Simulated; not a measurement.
# Pb2SO (model structure): convergence and level of theory in optics

How far do the settings move the optical read-outs of Pb2SO (model structure)? The structure is a model built here, which may or may not match a known phase. It was built so: 1 of the 2 S atoms of the cell replaced by O in the Cmcm structure of PbS.

Calculated with an electronic-structure code; DFT, PBE, plane-wave PAW, default files, scalar-relativistic, independent-particle optical response without local fields.

## Step 1: Starting point

Symmetry: Amm2, No. 38, orthorhombic system. The conventional cell has a = 3.980 Å, b = 3.869 Å, c = 11.145 Å, α = 90.00°, β = 90.00°, γ = 90.00°. Pb has 1 O at 2.50 Å and 4 S at 2.78 Å nearest. Pb has 1 S at 2.50 Å and 4 O at 2.78 Å nearest. Nearest to S lie 5 Pb at 2.50 to 2.78 Å. Nearest to O lie 5 Pb at 2.50 to 2.78 Å. 1 of the 2 S atoms of the cell replaced by O in the Cmcm structure of PbS. Farther neighbours and most contacts between anions are not listed.

## Step 2: Relaxation

Spectra hang on bond lengths, so the cell is first brought to its minimum.

This step: DFT, PBE, plane-wave PAW, default files, scalar-relativistic, relaxation.

input.yaml

```yaml
crystal:
  lattice:
    - [1.93452174, -5.57238348, 0.0]
    - [1.93452174, 5.57238348, 0.0]
    - [0.0, 0.0, 3.98010946]
  atoms:
    - { symbol: Pb, position: [0.13056335, 0.86943665, 0.25] }
    - { symbol: Pb, position: [0.86943665, 0.13056335, 0.75] }
    - { symbol: S, position: [0.64520291, 0.35479709, 0.75] }
    - { symbol: O, position: [0.35479709, 0.64520291, 0.25] }
kpoints:
  mp_grid: { grid: [6, 6, 6] }
scf:
  occupations: { method: fermi_dirac, width: 0.05 }
hamiltonian:
  xc: pbe
  pseudopotentials: { kind: paw }
output:
  forces: true
  stress: true
relax:
  f_tol: 0.02
  max_steps: 50
  cell: {}
```

Run with:

```bash
$ dft run input.yaml --threads 4 --pin off --max-ram 8192MiB --backend cpu --events-out ev --progress --plain --runs-dir out
```

Numbers of over 12 decimals in the logs are rounded to 6 here.

The log of the run:

```text
Engine: dft, x86_64-unknown-linux-gnu
Pseudopotentials: kind: paw
Pseudopotential: Pb, paw, valence charge 14, recommended cutoff 420 eV (normal), Pb.paw
Pseudopotential: S, paw, valence charge 6, recommended cutoff 420 eV (normal), S.paw
Pseudopotential: O, paw, valence charge 6, recommended cutoff 420 eV (normal), O.paw
Functional definition: PBE
  parameter kappa = 0.804
[...]
cell:  # Å, volume = 95.8200 Å³
    - [2.000138, -5.895662, 0.0]
    - [2.000138, 5.895662, 0.0]
    - [0.0, 0.0, 4.062877]
  atoms:
    - { symbol: Pb, position: [0.145869, 0.854131, 0.250000] }
    - { symbol: Pb, position: [0.871951, 0.128049, 0.750000] }
    - { symbol: S, position: [0.645854, 0.354146, 0.750000] }
    - { symbol: O, position: [0.336326, 0.663674, 0.250000] }
[key lines of the parts left out:]
SCF converged after 6 iterations
Free energy (F): -25282.252166 eV
Fermi energy:    8.265356 eV
P = ⅓ Tr σ = 0.0024 GPa (0.024 kbar)
```

Run time: 21 s. Hardware: 4 threads of Intel Xeon 6975P-C (Granite Rapids), shared host; peak memory 0.52 GiB; 75 s of CPU time.

Relaxation path:

```csv
step,energy less that of the first step (eV),largest force component (eV/Å),pressure (GPa),volume (Å³)
1,0.0000,1.4411,4.79,85.81
2,-0.2981,0.6315,-0.20,91.81
3,-0.2889,0.9231,0.23,95.76
4,-0.3402,0.0476,0.28,93.71
5,-0.3404,0.0363,-0.13,94.67
6,-0.3406,0.0121,-0.03,94.63
7*,-0.3543,0.0123,0.18,94.63
8,-0.3544,0.0124,0.01,95.44
9,-0.3543,0.0067,0.01,95.71
10*,-0.3554,0.0067,0.02,95.71
11,-0.3553,0.0029,0.00,95.82
12*,-0.3554,0.0029,0.00,95.82
```

Relaxation steps marked * repeat the geometry before them on a plane-wave basis chosen anew for their cell, so energy and pressure can jump there. Relaxation step 3 was tried and not accepted.

Forces are held to the 4 operations that the run works with; a distortion that breaks them can't arise in this run.

```csv
"conventional cell, symmetrised",before,after,change
a (Å),3.980,4.063,+2.1 %
b (Å),3.869,4.000,+3.4 %
c (Å),11.145,11.791,+5.8 %
volume (Å³/atom),21.45,23.96,+11.7 %
```

The atoms that moved most (Å, as changes of fractional coordinates times the final cell):

```csv
atom,dx,dy,dz,length
O4,0.000,0.218,0.000,0.218
Pb1,0.000,-0.180,0.000,0.180
Pb2,0.000,-0.030,0.000,0.030
S3,0.000,-0.008,0.000,0.008
```

The relaxed structure:

```xyz
4
Lattice="2.0001 -5.8957 0.0000 2.0001 5.8957 0.0000 0.0000 0.0000 4.0629" Properties=species:S:1:pos:R:3 pbc="T T T"
Pb    2.0001    4.1757    1.0157
Pb    2.0001   -4.3858    3.0472
S     2.0001   -1.7198    3.0472
O     2.0001    1.9299    1.0157
```

The relaxation ends with a largest force component of 0.0029 eV/Å and a pressure of 0.00 GPa.

## Step 3: Spectrum

With the density converged, the vertical transitions are summed over the zone.

This step: DFT, PBE, plane-wave PAW, default files, scalar-relativistic, independent-particle optical response without local fields.

input.yaml

```yaml
crystal:
  lattice:
    - [2.0001379452, -5.8956616211, 0.0]
    - [2.0001379452, 5.8956616211, 0.0]
    - [0.0, 0.0, 4.0628773765]
  atoms:
    - { symbol: Pb, position: [0.1458687429, 0.8541312571, 0.25] }
    - { symbol: Pb, position: [0.8719513102, 0.1280486898, 0.75] }
    - { symbol: S, position: [0.6458543586, 0.3541456414, 0.75] }
    - { symbol: O, position: [0.3363255883, 0.6636744117, 0.25] }
kpoints:
  mp_grid: { grid: [6, 6, 6] }
scf:
  occupations: { method: fixed }
hamiltonian:
  xc: pbe
  pseudopotentials: { kind: paw }
output:
  optics:
    e_range: [0, 22]
    de: 0.05
    sigma: 0.2
    nscf_kmesh: { grid: [8, 8, 8] }
    bands: { spectra_wanted_up_to: 22 }
```

The log of the run:

```text
[...]
Crystal: 4 atoms, lattice volume = 95.820 Å³
Basis set: ecut = 420 eV, 1877 PW (Γ)
Bands: 24, of which v1, the nominal top of the filled ones, is band 20 counted from 1 (19 counted from 0)
[...]
k-points: 52 of 216 (time reversal used)
[...]
SCF 1 converged in 10 iterations: F = -25282.252169 eV  dr2 = 7.94e-12
[...]
SCF converged after 10 iterations
Free energy (F): -25282.252169 eV
[...]
Fermi energy:    8.103533 eV
[...]
(head of the table of spectra)
# eps_inf(xx yy zz) = 15.837184 11.194478 17.357764
# eps_inf_bands = all
# eps_inf_summed_bands(xx yy zz) = 15.771705 11.131938 17.291767
# eps_inf_completed(xx yy zz) = 15.837184 11.194478 17.357764
# k_sum = mesh_cells
# eps2_relative_error = 0.0008
# eps_inf_relative_error = 0.0037
# f_sum_n_eff(xx yy zz) = 34.801202 35.134124 34.696944 of n_electrons = 40.000000
# f_sum_n_eff_momentum_only(xx yy zz) = 24.213213 24.291335 24.204848
# n_bands = 73
# n_bands_set_by = photon_energy
# valid_up_to_ev = 31.514247
# evaluated_top_ev = 52.650000
# all_electron_strengths = true
# band_completion = completed
# lanczos_steps = 7
# wanted_up_to_ev = 22.000000
# change_inside_cells = 0.0005 (estimated)
```

Wall time 76 s (4 threads); peak memory 2.1 GiB.

Read-outs, printed or worked out from the files:

| Quantity | Value |
| --- | --- |
| electronic dielectric constant ε∞, mean over x, y and z (by symmetry where fewer were run) | 14.80 |
| absorption onset, first axis (α over 10⁴ cm⁻¹, or the direct gap if that lies higher) | 0.8309 eV |
| main peak of Im epsilon, first axis | 3.113 eV |
| centre of weight of the strongest loss peak in the window | 14.76 eV |
| photocurrent from vertical transitions in a film 500 nm thick on a perfect mirror (two passes), AM1.5G, no front reflection, all carriers collected | 52.66 mA/cm² |
| least direct gap on the mesh | 0.8309 eV |
| bands summed | 73 |
| spectra valid up to | 31.51 eV |
| program's estimate of the k-sum error in Im epsilon | 0.08 % |
| electrons in the f-sum | 34.80 |

The Im ε has structure finer than the step of the table below, so its rows give means over 0.5 eV, whole bins alone (the curve runs from 0 to 22 eV). Peaks (eV: height): E ∥ x 1.25: 11.8, 3.10: 18.6; E ∥ y 1.20: 4.56, 3.85: 16.4; E ∥ z 1.10: 14.5, 3.05: 22.3.

Table of Im ε by photon energy; means over each step:

```csv
photon energy (eV),E ∥ x,E ∥ y,E ∥ z
0.5,0.532,0.114,0.664
1.0,7.93,3.13,11.4
1.5,8.09,2.96,7.77
2.0,8.61,2.46,8.15
2.5,12.4,5.20,14.7
3.0,17.3,11.0,21.3
3.5,16.1,13.5,15.8
4.0,11.8,15.0,10.0
4.5,8.66,12.0,8.08
5.0,8.02,9.43,7.76
5.5,6.22,7.63,6.01
6.0,4.13,5.31,3.81
6.5,2.63,4.78,3.10
7.0,2.12,4.37,2.90
7.5,2.05,3.22,2.10
8.0,2.29,2.17,2.10
8.5,2.59,2.03,2.22
9.0,2.83,2.83,2.64
9.5,3.06,3.31,2.89
10.0,2.90,3.25,2.81
10.5,2.16,2.12,2.13
11.0,1.93,1.79,1.84
11.5,1.70,1.54,1.49
12.0,1.38,1.36,1.34
12.5,1.10,1.17,1.11
13.0,0.860,0.974,0.916
13.5,0.722,0.816,0.790
14.0,0.590,0.716,0.636
14.5,0.468,0.529,0.446
15.0,0.421,0.458,0.386
15.5,0.389,0.429,0.391
16.0,0.356,0.362,0.367
16.5,0.353,0.314,0.317
17.0,0.346,0.331,0.349
17.5,0.389,0.374,0.399
18.0,0.451,0.451,0.474
18.5,0.516,0.552,0.545
19.0,0.554,0.556,0.581
19.5,0.618,0.594,0.641
20.0,0.659,0.626,0.629
20.5,0.715,0.695,0.674
21.0,0.736,0.667,0.664
21.5,0.639,0.482,0.615
```

## Step 4: Sum at the mesh points, 8×8×8

How good is the plain sum over mesh points?

Edit input.yaml of step 3 so:

```diff
@@ -23,2 +23,3 @@
     nscf_kmesh: { grid: [8, 8, 8] }
+    kdotp_interpolation: "off"
     bands: { spectra_wanted_up_to: 22 }
```

The log of the run:

```text
[...]
Crystal: 4 atoms, lattice volume = 95.820 Å³
Basis set: ecut = 420 eV, 1877 PW (Γ)
Bands: 24, of which v1, the nominal top of the filled ones, is band 20 counted from 1 (19 counted from 0)
[...]
k-points: 52 of 216 (time reversal used)
[...]
SCF 1 converged in 10 iterations: F = -25282.252169 eV  dr2 = 7.94e-12
[...]
SCF converged after 10 iterations
Free energy (F): -25282.252169 eV
[...]
Fermi energy:    8.103533 eV
[...]
(head of the table of spectra)
# eps_inf(xx yy zz) = 16.410500 11.225816 17.422727
# eps_inf_bands = all
# eps_inf_summed_bands(xx yy zz) = 16.345052 11.163316 17.356760
# eps_inf_completed(xx yy zz) = 16.410500 11.225816 17.422727
# k_sum = mesh_points (output.optics.kdotp_interpolation: off)
# eps_inf_relative_error = 0.0219
# f_sum_n_eff(xx yy zz) = 34.805411 35.127762 34.660082 of n_electrons = 40.000000
# f_sum_n_eff_momentum_only(xx yy zz) = 24.238840 24.289574 24.176893
# n_bands = 73
# n_bands_set_by = photon_energy
# valid_up_to_ev = 31.734118
# evaluated_top_ev = 52.500000
# all_electron_strengths = true
# band_completion = completed
# lanczos_steps = 6
# wanted_up_to_ev = 22.000000
```

Run time: 18 s. Hardware: 4 threads; peak memory 1 GiB; 69 s of CPU time.

This step gave:

```
electronic dielectric constant ε∞, mean over x, y and z (by symmetry where fewer were run) : 15.02
spectra valid up to                                                                        : 31.73 eV
electrons in the f-sum                                                                     : 34.81
```

The sum runs over mesh points 0.21 Å⁻¹ apart with no interpolation, so peaks are partly noise of the mesh and static values carry its error.

The Im ε, E ∥ x has structure finer than the step of the table below, so its rows give means over 1 eV, whole bins alone (the curve runs from 0 to 22 eV). Peaks (eV: height): base run 1.2: 11.8, 3.1: 18.6; sum at the mesh points, 8×8×8 1.1: 11.9, 2.9: 21.5, 3.5: 20.1.

The runs together, line E ∥ x. Table of Im ε, E ∥ x by photon energy; means over each step:

```csv
photon energy (eV),base run,"sum at the mesh points, 8×8×8"
1,6.71,7.71
2,8.77,8.04
3,16.1,16.6
4,12.0,11.7
5,7.79,8.02
6,4.19,4.15
7,2.17,2.13
8,2.26,2.26
9,2.84,2.85
10,2.82,2.87
11,1.95,1.92
12,1.37,1.42
13,0.877,0.842
14,0.588,0.587
15,0.423,0.445
16,0.360,0.344
17,0.354,0.359
18,0.452,0.441
19,0.553,0.563
20,0.670,0.666
21,0.714,0.715
```

ε∞ goes from 14.8 to 15.0, the least direct gap stays at 0.831 eV and the centre of weight of the strongest loss peak stays at 14.8 eV, in 24 % of the base run's time.

## Step 5: Norm-conserving files

Norm-conserving potentials need a higher cutoff and treat the core region otherwise than PAW, so they check the potentials.

This step: DFT, PBE, plane waves, norm-conserving files, scalar-relativistic, independent-particle optical response without local fields.

Edit input.yaml of step 4 so:

```diff
@@ -16,3 +16,3 @@
   xc: pbe
-  pseudopotentials: { kind: paw }
+  pseudopotentials: { kind: nc }
 output:
@@ -23,3 +23,2 @@
     nscf_kmesh: { grid: [8, 8, 8] }
-    kdotp_interpolation: "off"
     bands: { spectra_wanted_up_to: 22 }
```

The log of the run:

```text
[...]
Crystal: 4 atoms, lattice volume = 95.820 Å³
Basis set: ecut = 1240 eV, 9541 PW (Γ)
Bands: 24, of which v1, the nominal top of the filled ones, is band 20 counted from 1 (19 counted from 0)
[...]
k-points: 52 of 216 (time reversal used)
[...]
SCF 1 converged in 10 iterations: F = -5272.984941 eV  dr2 = 3.32e-8
[...]
SCF converged after 10 iterations
Free energy (F): -5272.984941 eV
[...]
Fermi energy:    8.374104 eV
[...]
(head of the table of spectra)
# eps_inf(xx yy zz) = 15.767928 11.175127 17.260595
# eps_inf_bands = all
# eps_inf_summed_bands(xx yy zz) = 15.695056 11.105293 17.187183
# eps_inf_completed(xx yy zz) = 15.767928 11.175127 17.260595
# k_sum = mesh_cells
# eps2_relative_error = 0.0009
# eps_inf_relative_error = 0.0037
# f_sum_n_eff(xx yy zz) = 35.245320 35.571828 35.141928 of n_electrons = 40.000000
# f_sum_n_eff_momentum_only(xx yy zz) = 35.971036 36.329776 35.889161
# n_bands = 73
# n_bands_set_by = photon_energy
# valid_up_to_ev = 31.552466
# evaluated_top_ev = 52.700000
# band_completion = completed
# lanczos_steps = 15
# wanted_up_to_ev = 22.000000
# change_inside_cells = 0.0005 (estimated)
```

Elapsed: 2.5 min, on 4 threads; peak memory 3.6 GiB; 9.9 min of CPU time.

Read-outs, printed or worked out from the files:

| Quantity | Value |
| --- | --- |
| electronic dielectric constant ε∞, mean over x, y and z (by symmetry where fewer were run) | 14.73 |
| absorption onset, first axis (α over 10⁴ cm⁻¹, or the direct gap if that lies higher) | 0.8321 eV |
| main peak of Im epsilon, first axis | 3.123 eV |
| centre of weight of the strongest loss peak in the window | 14.73 eV |
| photocurrent from vertical transitions in a film 500 nm thick on a perfect mirror (two passes), AM1.5G, no front reflection, all carriers collected | 52.62 mA/cm² |
| least direct gap on the mesh | 0.8321 eV |
| spectra valid up to | 31.55 eV |
| program's estimate of the k-sum error in Im epsilon | 0.09 % |
| electrons in the f-sum | 35.25 |

The Im ε, E ∥ x has structure finer than the step of the table below, so its rows give means over 1 eV, whole bins alone (the curve runs from 0 to 22 eV). Peaks (eV: height): base run 1.2: 11.8, 3.1: 18.6; norm-conserving files 1.2: 11.7, 3.1: 18.5.

The runs together, line E ∥ x. Table of Im ε, E ∥ x by photon energy; means over each step:

```csv
photon energy (eV),base run,norm-conserving files
1,6.71,6.62
2,8.77,8.70
3,16.1,16.1
4,12.0,12.1
5,7.79,7.81
6,4.19,4.22
7,2.17,2.18
8,2.26,2.26
9,2.84,2.84
10,2.82,2.83
11,1.95,1.95
12,1.37,1.38
13,0.877,0.886
14,0.588,0.595
15,0.423,0.427
16,0.360,0.363
17,0.354,0.357
18,0.452,0.460
19,0.553,0.565
20,0.670,0.687
21,0.714,0.733
```

ε∞ goes from 14.8 to 14.7, the least direct gap hardly moves (0.8309 to 0.8321 eV), the onset hardly moves (0.8309 to 0.8321 eV) and the main peak goes from 3.11 to 3.12 eV, at 2.0 times the base run's time.

## Step 6: All-electron LAPW

An all-electron basis checks the pseudopotential approximation; it sums at mesh points, without interpolation.

This step: DFT, PBE, all-electron LAPW, scalar-relativistic, independent-particle optical response without local fields.

Edit input.yaml of step 5 so:

```diff
@@ -16,3 +16,3 @@
   xc: pbe
-  pseudopotentials: { kind: nc }
+  pseudopotentials: { kind: all_electron, lapw: {} }
 output:
```

The log of the run:

```text
[...]
Crystal: 4 atoms, lattice volume = 95.820 Å³
Basis set: ecut = 398.062396 eV, 1729 PW (Γ), FFT grids on a1+a2, a2, a3, exchange–correlation at level 2
Bands: 69, of which v1, the nominal top of the filled ones, is band 57 counted from 1 (56 counted from 0)
[...]
k-points: 52 of 216 (time reversal used)
[...]
SCF 1 converged in 15 iterations: F = -1149044.179035 eV  dr2 = 6.43e-12
[...]
SCF converged after 15 iterations
Free energy (F): -1149044.179035 eV
[...]
Fermi energy:    11.256400 eV
[...]
(head of the table of spectra)
# eps_inf(xx yy zz) = 16.363618 11.187998 17.370779
# eps_inf_bands = summed_not_served
# eps_inf_summed_bands(xx yy zz) = 16.363618 11.187998 17.370779
# eps_inf_relative_error = 0.0217
# f_sum_n_eff(xx yy zz) = 42.929750 43.044787 42.888476 of n_electrons = 114.000000
# n_bands = 127
# n_bands_set_by = photon_energy
# valid_up_to_ev = 38.998787
# evaluated_top_ev = 439.150000
```

Wall time 2.1 min (4 threads); peak memory 1.9 GiB; 8.2 min of CPU time.

Read-outs, printed or worked out from the files:

| Quantity | Value |
| --- | --- |
| electronic dielectric constant ε∞, mean over x, y and z (by symmetry where fewer were run) | 14.97 |
| centre of weight of the strongest loss peak in the window | 14.87 eV |
| least direct gap on the mesh | 0.8324 eV |
| bands summed | 127 |
| spectra valid up to | 39.00 eV |
| electrons in the f-sum | 42.93 |

The sum runs over mesh points 0.21 Å⁻¹ apart with no interpolation, so peaks are partly noise of the mesh and static values carry its error.

The Im ε, E ∥ x has structure finer than the step of the table below, so its rows give means over 1 eV, whole bins alone (the curve runs from 0 to 22 eV). Peaks (eV: height): base run 1.2: 11.8, 3.1: 18.6; all-electron LAPW 1.1: 11.9, 2.9: 21.5, 3.5: 20.1.

The runs together, line E ∥ x. Im ε, E ∥ x against photon energy; means over each step:

```csv
photon energy (eV),base run,all-electron LAPW
1,6.71,7.70
2,8.77,8.04
3,16.1,16.5
4,12.0,11.8
5,7.79,8.01
6,4.19,4.15
7,2.17,2.13
8,2.26,2.26
9,2.84,2.85
10,2.82,2.87
11,1.95,1.92
12,1.37,1.42
13,0.877,0.843
14,0.588,0.587
15,0.423,0.445
16,0.360,0.344
17,0.354,0.359
18,0.452,0.441
19,0.553,0.563
20,0.670,0.666
21,0.714,0.715
```

ε∞ goes from 14.8 to 15.0, the least direct gap hardly moves (0.8309 to 0.8324 eV) and the centre of weight of the strongest loss peak goes from 14.8 to 14.9 eV, at 1.7 times the base run's time. This run lacks the estimate for the higher bands; the summed bands alone gave 14.7 in the other. Part of this change is the error of a sum at mesh points without interpolation, not the method.

## Step 7: The ladder

Times are for 4 threads of Intel Xeon 6975P-C (Granite Rapids), shared host. The series side by side:

```csv
no.,run,"electronic dielectric constant ε∞, mean over x, y and z (by symmetry where fewer were run)",centre of weight of the strongest loss peak in the window (eV),least direct gap on the mesh (eV),time,memory (GiB)
1,spectrum,14.80,14.76,0.8309,76 s,2.1
2,"sum at the mesh points, 8×8×8 (k not converged)",15.02,14.76,0.8309,18 s,1.0
3,norm-conserving files,14.73,14.73,0.8321,2.5 min,3.6
4,all-electron LAPW (k not converged),14.97,14.87,0.8324,2.1 min,1.9
```

## Step 8: Results

```
electronic dielectric constant ε∞, mean over x, y and z (by symmetry where fewer were run) (independent particles)                                  : 14.8
absorption onset, first axis (α over 10⁴ cm⁻¹, or the direct gap if that lies higher)                                                               : 0.831 eV
main peak of Im epsilon, first axis                                                                                                                 : 3.11 eV
centre of weight of the strongest loss peak in the window, first axis                                                                               : 14.8 eV
photocurrent from vertical transitions in a film 500 nm thick on a perfect mirror (two passes), AM1.5G, no front reflection, all carriers collected : 52.7 mA/cm²
```

ε∞ moves most in “all-electron LAPW, against the summed bands alone” (+2 %, partly through the sum over k) and “sum at the mesh points, 8×8×8” (+2 %). It changes by under 1 % in “norm-conserving files”. Lines 0.2 eV wide carry a tail of absorption under the direct gap, past the threshold already at 0.67 eV. Across the runs of step 7 the electronic dielectric constant ε∞, mean over x, y and z (by symmetry where fewer were run) runs from 14.73 (norm-conserving files) to 15.02 (sum at the mesh points, 8×8×8 (k not converged)), while the wall time spans a factor of 8.3. Excitons and phonon-assisted transitions are missing, and so are local fields; PBE gaps are as a rule too small, which pulls the onset down and ε∞ up, while the missing spin-orbit coupling works the other way with such heavy atoms. In the base run ε includes the program's bounded estimate of what the bands above those summed add. Spin-orbit coupling is left out although heavy atoms are present. The cell grew by 12 % in the relaxation, which can come from the guessed start or, where layers or molecules are weakly bound, from the missing dispersion term; a larger cell lowers ε.

[Logs are printed without paths, hosts, clocks, repeated set-up lines and the standing remarks that a program may print on its own settings, such as how far it seeks lower states.]

[Hosts, paths, dates, database ids (printed as entryN), source tags and the programs' standing remarks are cut or masked in the printed files.]
